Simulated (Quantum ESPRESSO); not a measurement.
# Monolayer Al2O3: surface electronic structure, part 3 of 8

Wanted: the bands by layer, the work function or ionisation potential, and valence spectra of monolayer Al2O3.

Quantum ESPRESSO 7.5; DFT, PBEsol, plane waves, ultrasoft GBRV pseudopotentials, scalar-relativistic (the session's first sound run).

So far, gap on the k-mesh (eV): step 2 (the crystal that the slab is cut from) 4.77.

### Step 4. Self-consistent run

The self-consistent run comes first.

scf.in reads:

```
&control
  calculation = 'scf'
  prefix = 'pes'
  outdir = './tmp'
  pseudo_dir = './pp'
  tprnfor = .true.
/
&system
  ibrav = 0
  nat = 5
  ntyp = 2
  ecutwfc = 40.0
  ecutrho = 200.0
  occupations = 'smearing'
  nbnd = 20
  smearing = 'fd'
  degauss = 0.00147
/
&electrons
  conv_thr = 5e-09
  mixing_beta = 0.3
  electron_maxstep = 120
  mixing_mode = 'local-TF'
/
ATOMIC_SPECIES
O 15.9990 o_pbesol_v1.2.uspp.F.UPF
Al 26.9815 al_pbesol_v1.uspp.F.UPF
CELL_PARAMETERS angstrom
 2.884324830 0.000000000 0.000000000
 -1.442162410 2.497897410 0.000000000
 0.000000000 0.000000000 19.151435160
ATOMIC_POSITIONS crystal
O 0.333333330 0.666666670 0.607345220
Al 0.000000000 0.000000000 0.572262300
O 0.666666670 0.333333330 0.500000000
Al 0.000000000 0.000000000 0.427737700
O 0.333333330 0.666666670 0.392654780
K_POINTS automatic
12 12 1 0 0 0
```

Started as:

```console
OMP_NUM_THREADS=1 mpirun -n 8 pw.x -nk 8 -in scf.in > scf.out
```

Log:

```text
[banner, memory and clock lines left out]
Program PWSCF v.7.5 starts

          URL

     Message from routine setup:
     using ibrav=0 with symmetry is DISCOURAGED, use correct ibrav instead

     G-vector sticks info

     bravais-lattice index     =            0
     lattice parameter (alat)  =       5.4506  a.u.
     unit-cell volume          =     931.1437 (a.u.)^3
     number of atoms/cell      =            5
     number of atomic types    =            2
     number of electrons       =        24.00
     number of Kohn-Sham states=           20
     kinetic-energy cutoff     =      40.0000  Ry
     charge density cutoff     =     200.0000  Ry
     scf convergence threshold =      5.0E-09
     mixing beta               =       0.3000
     number of iterations used =            8  local-TF  mixing
     Exchange-correlation= SLA  PW   PSX  PSC
                           (   1   4  10   8   0   0   0)

     celldm(1)=   5.450584  celldm(2)=   0.000000  celldm(3)=   0.000000
     celldm(4)=   0.000000  celldm(5)=   0.000000  celldm(6)=   0.000000

     crystal axes: (cart. coord. in units of alat)
               a(1) = (   1.000000   0.000000   0.000000 )
               a(2) = (  -0.500000   0.866025   0.000000 )
               a(3) = (   0.000000   0.000000   6.639833 )

     reciprocal axes: (cart. coord. in units 2 pi/alat)
               b(1) = (  1.000000  0.577351 -0.000000 )
               b(2) = (  0.000000  1.154701  0.000000 )
               b(3) = (  0.000000 -0.000000  0.150606 )

     PseudoPot. # 1 for O  read from file:
     ./pp/o_pbesol_v1.2.uspp.F.UPF
     Pseudo is Ultrasoft + core correction, Zval =  6.0
     Generated by new atomic code, or converted to UPF format
     Using radial grid of  737 points,  5 beta functions with:
                l(1) =   0
                l(2) =   0
                l(3) =   1
                l(4) =   1
                l(5) =   2
     Q(r) pseudized with  8 coefficients,  rinner =    0.900   0.900   0.900
                                                       0.900   0.900

     PseudoPot. # 2 for Al read from file:
     ./pp/al_pbesol_v1.uspp.F.UPF
     Pseudo is Ultrasoft + core correction, Zval =  3.0
     Generated by new atomic code, or converted to UPF format
     Using radial grid of  893 points,  3 beta functions with:
                l(1) =   0
                l(2) =   1
                l(3) =   2
     Q(r) pseudized with  8 coefficients,  rinner =    0.900   0.900   0.900
                                                       0.900   0.900

     atomic species   valence    mass     pseudopotential
     O                 6.00    15.99900     O ( 1.00)
     Al                3.00    26.98150     Al( 1.00)

     12 Sym. Ops. (no inversion) found

   Cartesian axes

     site n.     atom                  positions (alat units)
         1        O      tau(   1) = (  -0.0000000   0.5773500   4.0326708  )
         2        Al     tau(   2) = (   0.0000000   0.0000000   3.7997261  )
         3        O      tau(   3) = (   0.5000000   0.2886750   3.3199165  )
         4        Al     tau(   4) = (   0.0000000   0.0000000   2.8401069  )
         5        O      tau(   5) = (  -0.0000000   0.5773500   2.6071622  )

     number of k points=    19  Fermi-Dirac smearing, width (Ry)=  0.0015
                       cart. coord. in units 2pi/alat
        k(    1) = (   0.0000000   0.0000000   0.0000000), wk =   0.0138889
        k(    2) = (   0.0000000   0.0962251   0.0000000), wk =   0.0833333
        k(    3) = (   0.0000000   0.1924502   0.0000000), wk =   0.0833333
        k(    4) = (   0.0000000   0.2886753   0.0000000), wk =   0.0833333
        k(    5) = (   0.0000000   0.3849004   0.0000000), wk =   0.0833333
        k(    6) = (   0.0000000   0.4811254   0.0000000), wk =   0.0833333
        k(    7) = (   0.0000000  -0.5773505   0.0000000), wk =   0.0416667
        k(    8) = (   0.0833333   0.1443376   0.0000000), wk =   0.0833333
        k(    9) = (   0.0833333   0.2405627   0.0000000), wk =   0.1666667
        k(   10) = (   0.0833333   0.3367878   0.0000000), wk =   0.1666667
        k(   11) = (   0.0833333   0.4330129   0.0000000), wk =   0.1666667
        k(   12) = (   0.0833333   0.5292380   0.0000000), wk =   0.1666667
        k(   13) = (   0.1666667   0.2886753   0.0000000), wk =   0.0833333
        k(   14) = (   0.1666667   0.3849004   0.0000000), wk =   0.1666667
        k(   15) = (   0.1666667   0.4811254   0.0000000), wk =   0.1666667
        k(   16) = (   0.1666667   0.5773505   0.0000000), wk =   0.0833333
        k(   17) = (   0.2500000   0.4330129   0.0000000), wk =   0.0833333
        k(   18) = (   0.2500000   0.5292380   0.0000000), wk =   0.1666667
        k(   19) = (   0.3333333   0.5773505   0.0000000), wk =   0.0277778

     Dense  grid:    44623 G-vectors     FFT dimensions: (  25,  25, 180)

     Smooth grid:    31549 G-vectors     FFT dimensions: (  24,  24, 150)

     Initial potential from superposition of free atoms

     starting charge      23.9953, renormalised to      24.0000

     negative rho (up, down):  1.397E-04 0.000E+00
     Starting wfcs are   20 randomized atomic wfcs

     per-process dynamical memory:    35.5 Mb

     Self-consistent Calculation

     iteration #  1     ecut=    40.00 Ry     beta= 0.30
     Davidson diagonalization with overlap
     ethr =  1.00E-02,  avg # of iterations =  6.8

     negative rho (up, down):  5.686E-07 0.000E+00

     total energy              =    -110.70678575 Ry
     estimated scf accuracy    <       1.05706803 Ry

     iteration #  2     ecut=    40.00 Ry     beta= 0.30
     Davidson diagonalization with overlap
     ethr =  4.40E-03,  avg # of iterations =  1.0

     total energy              =    -110.55530144 Ry
     estimated scf accuracy    <       0.42112282 Ry

     iteration #  3     ecut=    40.00 Ry     beta= 0.30
     Davidson diagonalization with overlap
     ethr =  1.75E-03,  avg # of iterations =  2.1

     total energy              =    -110.62186389 Ry
     estimated scf accuracy    <       0.02923690 Ry

     iteration #  4     ecut=    40.00 Ry     beta= 0.30
     Davidson diagonalization with overlap
     ethr =  1.22E-04,  avg # of iterations =  6.7

     negative rho (up, down):  3.844E-05 0.000E+00

     total energy              =    -110.62034813 Ry
     estimated scf accuracy    <       0.01046842 Ry

     iteration #  5     ecut=    40.00 Ry     beta= 0.30
     Davidson diagonalization with overlap
     ethr =  4.36E-05,  avg # of iterations =  3.7

     total energy              =    -110.61997262 Ry
[...]
total energy              =    -110.61861846 Ry
     estimated scf accuracy    <       0.00046991 Ry

     iteration # 13     ecut=    40.00 Ry     beta= 0.30
     Davidson diagonalization with overlap
     ethr =  1.47E-06,  avg # of iterations =  2.5

     negative rho (up, down):  4.247E-04 0.000E+00

     total energy              =    -110.61871264 Ry
     estimated scf accuracy    <       0.00000725 Ry

     iteration # 14     ecut=    40.00 Ry     beta= 0.30
     Davidson diagonalization with overlap
     ethr =  3.02E-08,  avg # of iterations =  3.5

     negative rho (up, down):  2.842E-04 0.000E+00

     total energy              =    -110.61872026 Ry
     estimated scf accuracy    <       0.00000483 Ry

     iteration # 15     ecut=    40.00 Ry     beta= 0.30
     Davidson diagonalization with overlap
     ethr =  2.01E-08,  avg # of iterations =  4.2

     negative rho (up, down):  3.123E-04 0.000E+00

     total energy              =    -110.61872286 Ry
     estimated scf accuracy    <       0.00000440 Ry

     iteration # 16     ecut=    40.00 Ry     beta= 0.30
     Davidson diagonalization with overlap
     ethr =  1.83E-08,  avg # of iterations =  1.0

     negative rho (up, down):  3.046E-04 0.000E+00

     total energy              =    -110.61871896 Ry
     estimated scf accuracy    <       0.00000684 Ry

     iteration # 17     ecut=    40.00 Ry     beta= 0.30
     Davidson diagonalization with overlap
     ethr =  1.83E-08,  avg # of iterations =  2.3

     negative rho (up, down):  2.967E-04 0.000E+00

     total energy              =    -110.61872108 Ry
     estimated scf accuracy    <       0.00000169 Ry

     iteration # 18     ecut=    40.00 Ry     beta= 0.30
     Davidson diagonalization with overlap
     ethr =  7.04E-09,  avg # of iterations =  1.3

     negative rho (up, down):  2.927E-04 0.000E+00

     total energy              =    -110.61872125 Ry
     estimated scf accuracy    <       0.00000016 Ry

     iteration # 19     ecut=    40.00 Ry     beta= 0.30
     Davidson diagonalization with overlap
     ethr =  6.80E-10,  avg # of iterations =  1.1

     negative rho (up, down):  2.973E-04 0.000E+00

     total energy              =    -110.61872118 Ry
     estimated scf accuracy    <       0.00000014 Ry

     iteration # 20     ecut=    40.00 Ry     beta= 0.30
     Davidson diagonalization with overlap
     ethr =  5.95E-10,  avg # of iterations =  2.0

     negative rho (up, down):  2.935E-04 0.000E+00

     total energy              =    -110.61872123 Ry
     estimated scf accuracy    <       0.00000002 Ry

     iteration # 21     ecut=    40.00 Ry     beta= 0.30
     Davidson diagonalization with overlap
     ethr =  6.86E-11,  avg # of iterations =  1.5

     negative rho (up, down):  2.983E-04 0.000E+00

     End of self-consistent calculation

          k = 0.0000 0.0000 0.0000 (  4045 PWs)   bands (ev):

   -22.1849 -21.0577 -19.8528  -8.4828  -5.5425  -4.9519  -4.9519  -4.6831
    -4.6831  -4.0579  -4.0579  -3.6989   1.3758   3.8497   4.0612   4.6589
     5.2080   5.7828   7.0106   8.3471

          k = 0.0000 0.0962 0.0000 (  4037 PWs)   bands (ev):

   -22.0983 -20.9921 -19.8197  -8.4326  -5.7994  -5.1117  -5.0686  -5.0493
    -4.7384  -4.2986  -4.0734  -3.5577   1.7885   4.0503   4.2832   4.8688
     5.4067   5.9702   7.1752   8.4567

          k = 0.0000 0.1925 0.0000 (  4015 PWs)   bands (ev):

   -21.8478 -20.8068 -19.7332  -8.3335  -6.5825  -5.7704  -5.6940  -5.2902
    -4.8854  -4.4702  -4.1336  -3.4497   2.6944   4.5647   4.8055   5.4452
     5.9465   6.5019   7.6129   8.6998

          k = 0.0000 0.2887 0.0000 (  3992 PWs)   bands (ev):

   -21.4634 -20.5374 -19.6314  -8.3835  -7.6320  -6.5012  -6.2655  -5.5793
    -5.0770  -4.3698  -4.2391  -3.5220   3.5751   5.1993   5.4458   6.2096
     6.6093   7.0943   7.9632   8.6199

          k = 0.0000 0.3849 0.0000 (  3980 PWs)   bands (ev):

   -21.0019 -20.2458 -19.5728  -8.7549  -8.6142  -7.2265  -6.2366  -5.8378
    -5.2591  -4.3575  -4.2020  -3.7587   4.0624   5.5433   5.8435   7.0096
     7.1640   7.7217   8.1217   8.9694

          k = 0.0000 0.4811 0.0000 (  3940 PWs)   bands (ev):

   -20.5620 -20.0152 -19.6071  -9.2983  -9.1744  -7.7240  -6.0127  -5.9055
    -5.3871  -4.4483  -4.0834  -4.0657   4.1911   5.4424   5.6811   7.4686
     8.0909   8.6487   8.9812   9.4900

          k = 0.0000-0.5774 0.0000 (  3892 PWs)   bands (ev):

   -20.3439 -19.9265 -19.6710  -9.5429  -9.3451  -7.9014  -6.0741  -5.6975
    -5.4329  -4.4821  -4.2714  -4.0142   4.2067   5.3569   5.5539   7.4174
     9.0225   9.3957   9.4006  10.3113

          k = 0.0833 0.1443 0.0000 (  4025 PWs)   bands (ev):

   -21.9297 -20.8665 -19.7598  -8.3559  -6.2801  -5.6301  -5.5673  -5.1401
    -4.8630  -4.4007  -4.1765  -3.4573   2.4432   4.4107   4.6525   5.2687
     5.7814   6.3385   7.4817   8.6376

          k = 0.0833 0.2406 0.0000 (  3996 PWs)   bands (ev):

[...]
6.4187   6.9631   7.8900   8.6755

          k = 0.0833 0.3368 0.0000 (  3980 PWs)   bands (ev):

[...]
6.9650   7.4176   8.0202   8.8046

          k = 0.0833 0.4330 0.0000 (  3969 PWs)   bands (ev):

[...]
7.5805   8.3836   8.3840   9.4131

          k = 0.0833 0.5292 0.0000 (  3939 PWs)   bands (ev):

[...]
8.7251   9.1814   9.4754   9.8922

          k = 0.1667 0.2887 0.0000 (  3975 PWs)   bands (ev):

[...]
6.9633   7.4422   7.9017   8.6778

          k = 0.1667 0.3849 0.0000 (  3981 PWs)   bands (ev):

[...]
7.3200   8.0233   8.5095   9.0434

          k = 0.1667 0.4811 0.0000 (  3966 PWs)   bands (ev):

[...]
8.2513   8.9287   9.3496   9.5179

          k = 0.1667 0.5774 0.0000 (  3960 PWs)   bands (ev):

   -20.2000 -19.8592 -19.6797  -9.3259  -9.0719  -7.6917  -6.9121  -6.5772
    -5.3965  -5.1772  -4.2721  -3.6375   5.1358   5.9034   6.4641   7.8317
     9.1560   9.4442   9.4901  10.0989

          k = 0.2500 0.4330 0.0000 (  3983 PWs)   bands (ev):

   -20.4302 -19.9392 -19.5864  -8.8580  -8.7964  -7.8293  -6.7514  -6.6828
    -5.6531  -5.3978  -4.0203  -3.6455   5.3800   6.3058   7.1198   7.6736
     7.8777   8.9804   9.1937   9.4415

          k = 0.2500 0.5292 0.0000 (  3976 PWs)   bands (ev):

   -20.1082 -19.8202 -19.6918  -9.1099  -8.7980  -7.6886  -7.1787  -7.1412
    -5.9819  -5.0333  -4.3150  -3.5234   5.7273   6.1021   7.0892   8.3717
     8.8349   9.2399   9.6153   9.8693

          k = 0.3333 0.5774 0.0000 (  3966 PWs)   bands (ev):

   -19.9035 -19.8156 -19.7775  -9.0805  -8.6300  -7.6911  -7.5000  -7.2889
    -6.3233  -4.7421  -4.5531  -3.4629   6.0224   6.0716   7.2817   9.0954
     9.1063   9.2150   9.4094   9.6182

     the Fermi energy is    -1.8248 ev

!    total energy              =    -110.61872122 Ry
     estimated scf accuracy    <          1.4E-09 Ry
     smearing contrib. (-TS)   =       0.00000000 Ry
     internal energy E=F+TS    =    -110.61872122 Ry

     The total energy is F=E-TS. E is the sum of the following terms:
     one-electron contribution =    -849.46094024 Ry
     hartree contribution      =     432.58731079 Ry
     xc contribution           =     -30.67079071 Ry
     ewald contribution        =     336.92569894 Ry

     convergence has been achieved in  21 iterations

     negative rho (up, down):  2.983E-04 0.000E+00

     Forces acting on atoms (cartesian axes, Ry/au):

     atom    1 type  1   force =    -0.00000000   -0.00000000    0.00011487
     atom    2 type  2   force =    -0.00000000   -0.00000000    0.00267981
     atom    3 type  1   force =     0.00000000    0.00000000    0.00000000
     atom    4 type  2   force =     0.00000000   -0.00000000   -0.00267981
     atom    5 type  1   force =     0.00000000    0.00000000   -0.00011487

     Total force =     0.003793     Total SCF correction =     0.000034

     XML data file, charge density, pseudopotentials, collected wavefunctions

                                        0.00s GPU  (     258 calls)
```

Wall time 13 s (8 MPI ranks of Arm Neoverse V2, shared host); 1.7 min of CPU time.

Numbers from this step:

```yaml
free_energy: -1505.0444 eV
gap_on_the_k_mesh: 4.825 eV
```

### Step 5. Planar potential and vacuum level

pp.x writes the bare plus Hartree potential and average.x takes its planar mean, whose flat part in the vacuum is the vacuum level.

pp.in reads:

```
&inputpp
  prefix = 'pes'
  outdir = './tmp'
  filplot = 'v.dat'
  plot_num = 11
/
```

average.in reads:

```
1
v.dat
1.0
400
3
3.779
```

Started as:

```console
OMP_NUM_THREADS=1 pp.x -in pp.in > pp.out
OMP_NUM_THREADS=1 average.x < average.in > average.out
```

Log:

```text
[banner, memory and clock lines left out]
Program POST-PROC v.7.5 starts

          URL

     ./tmp/pes.save/

     IMPORTANT: XC functional enforced from input :
     Exchange-correlation= PBESOL
                           (   1   4  10   8   0   0   0)
     Any further DFT definition will be discarded
     Please, verify this is what you really want

     G-vector sticks info

     negative rho (up, down):  2.983E-04 0.000E+00

     Calling punch_plot, plot_num =  11
     Writing data to file  v.dat
     Message from routine chdens:
     namelist plot not found or invalid, exiting
```

The job ended after 1.4 s (1 MPI rank).

Numbers from this step:

```yaml
ionisation_potential_upper_face: 8.434 eV
upper_vacuum_level_less_the_lowest_empty_level_kohn_sham_affinity: 3.609 eV
ionisation_potential_lower_face: 8.434 eV
```

From the valence-band maximum. The planar mean, electrostatic potential by z:

```csv
z (Å),"planar mean, electrostatic potential (eV)"
0.0,8.43
0.5,8.43
1.0,8.43
1.5,8.43
2.0,8.43
2.5,8.43
3.0,8.43
3.5,8.43
4.0,8.43
4.5,8.43
5.0,8.43
5.5,8.41
6.0,8.30
6.5,7.62
7.0,3.16
7.5,-10.8
8.0,-12.1
8.5,-8.36
9.0,-1.43
9.5,-6.52
10.0,-2.02
10.5,-5.87
11.0,-11.6
11.5,-12.7
12.0,-0.752
12.5,7.02
13.0,8.20
13.5,8.40
14.0,8.43
14.5,8.43
15.0,8.43
15.5,8.43
16.0,8.43
16.5,8.43
17.0,8.43
17.5,8.43
18.0,8.43
18.5,8.43
19.0,8.43
```

(Part 3 of 8 ends here.)

[Logs are printed without paths, hosts, clocks, repeated set-up lines and the standing remarks that a program may print on its own settings, such as how far it seeks lower states.]

[Hosts, paths, dates, database ids (printed as entryN), source tags and the programs' standing remarks are cut or masked in the printed files.]

[Maps of the electrostatic potential energy from the unnamed code leave out the sawtooth potential of an applied field or a dipole correction, so their vacuum need not be flat; work functions include it.]
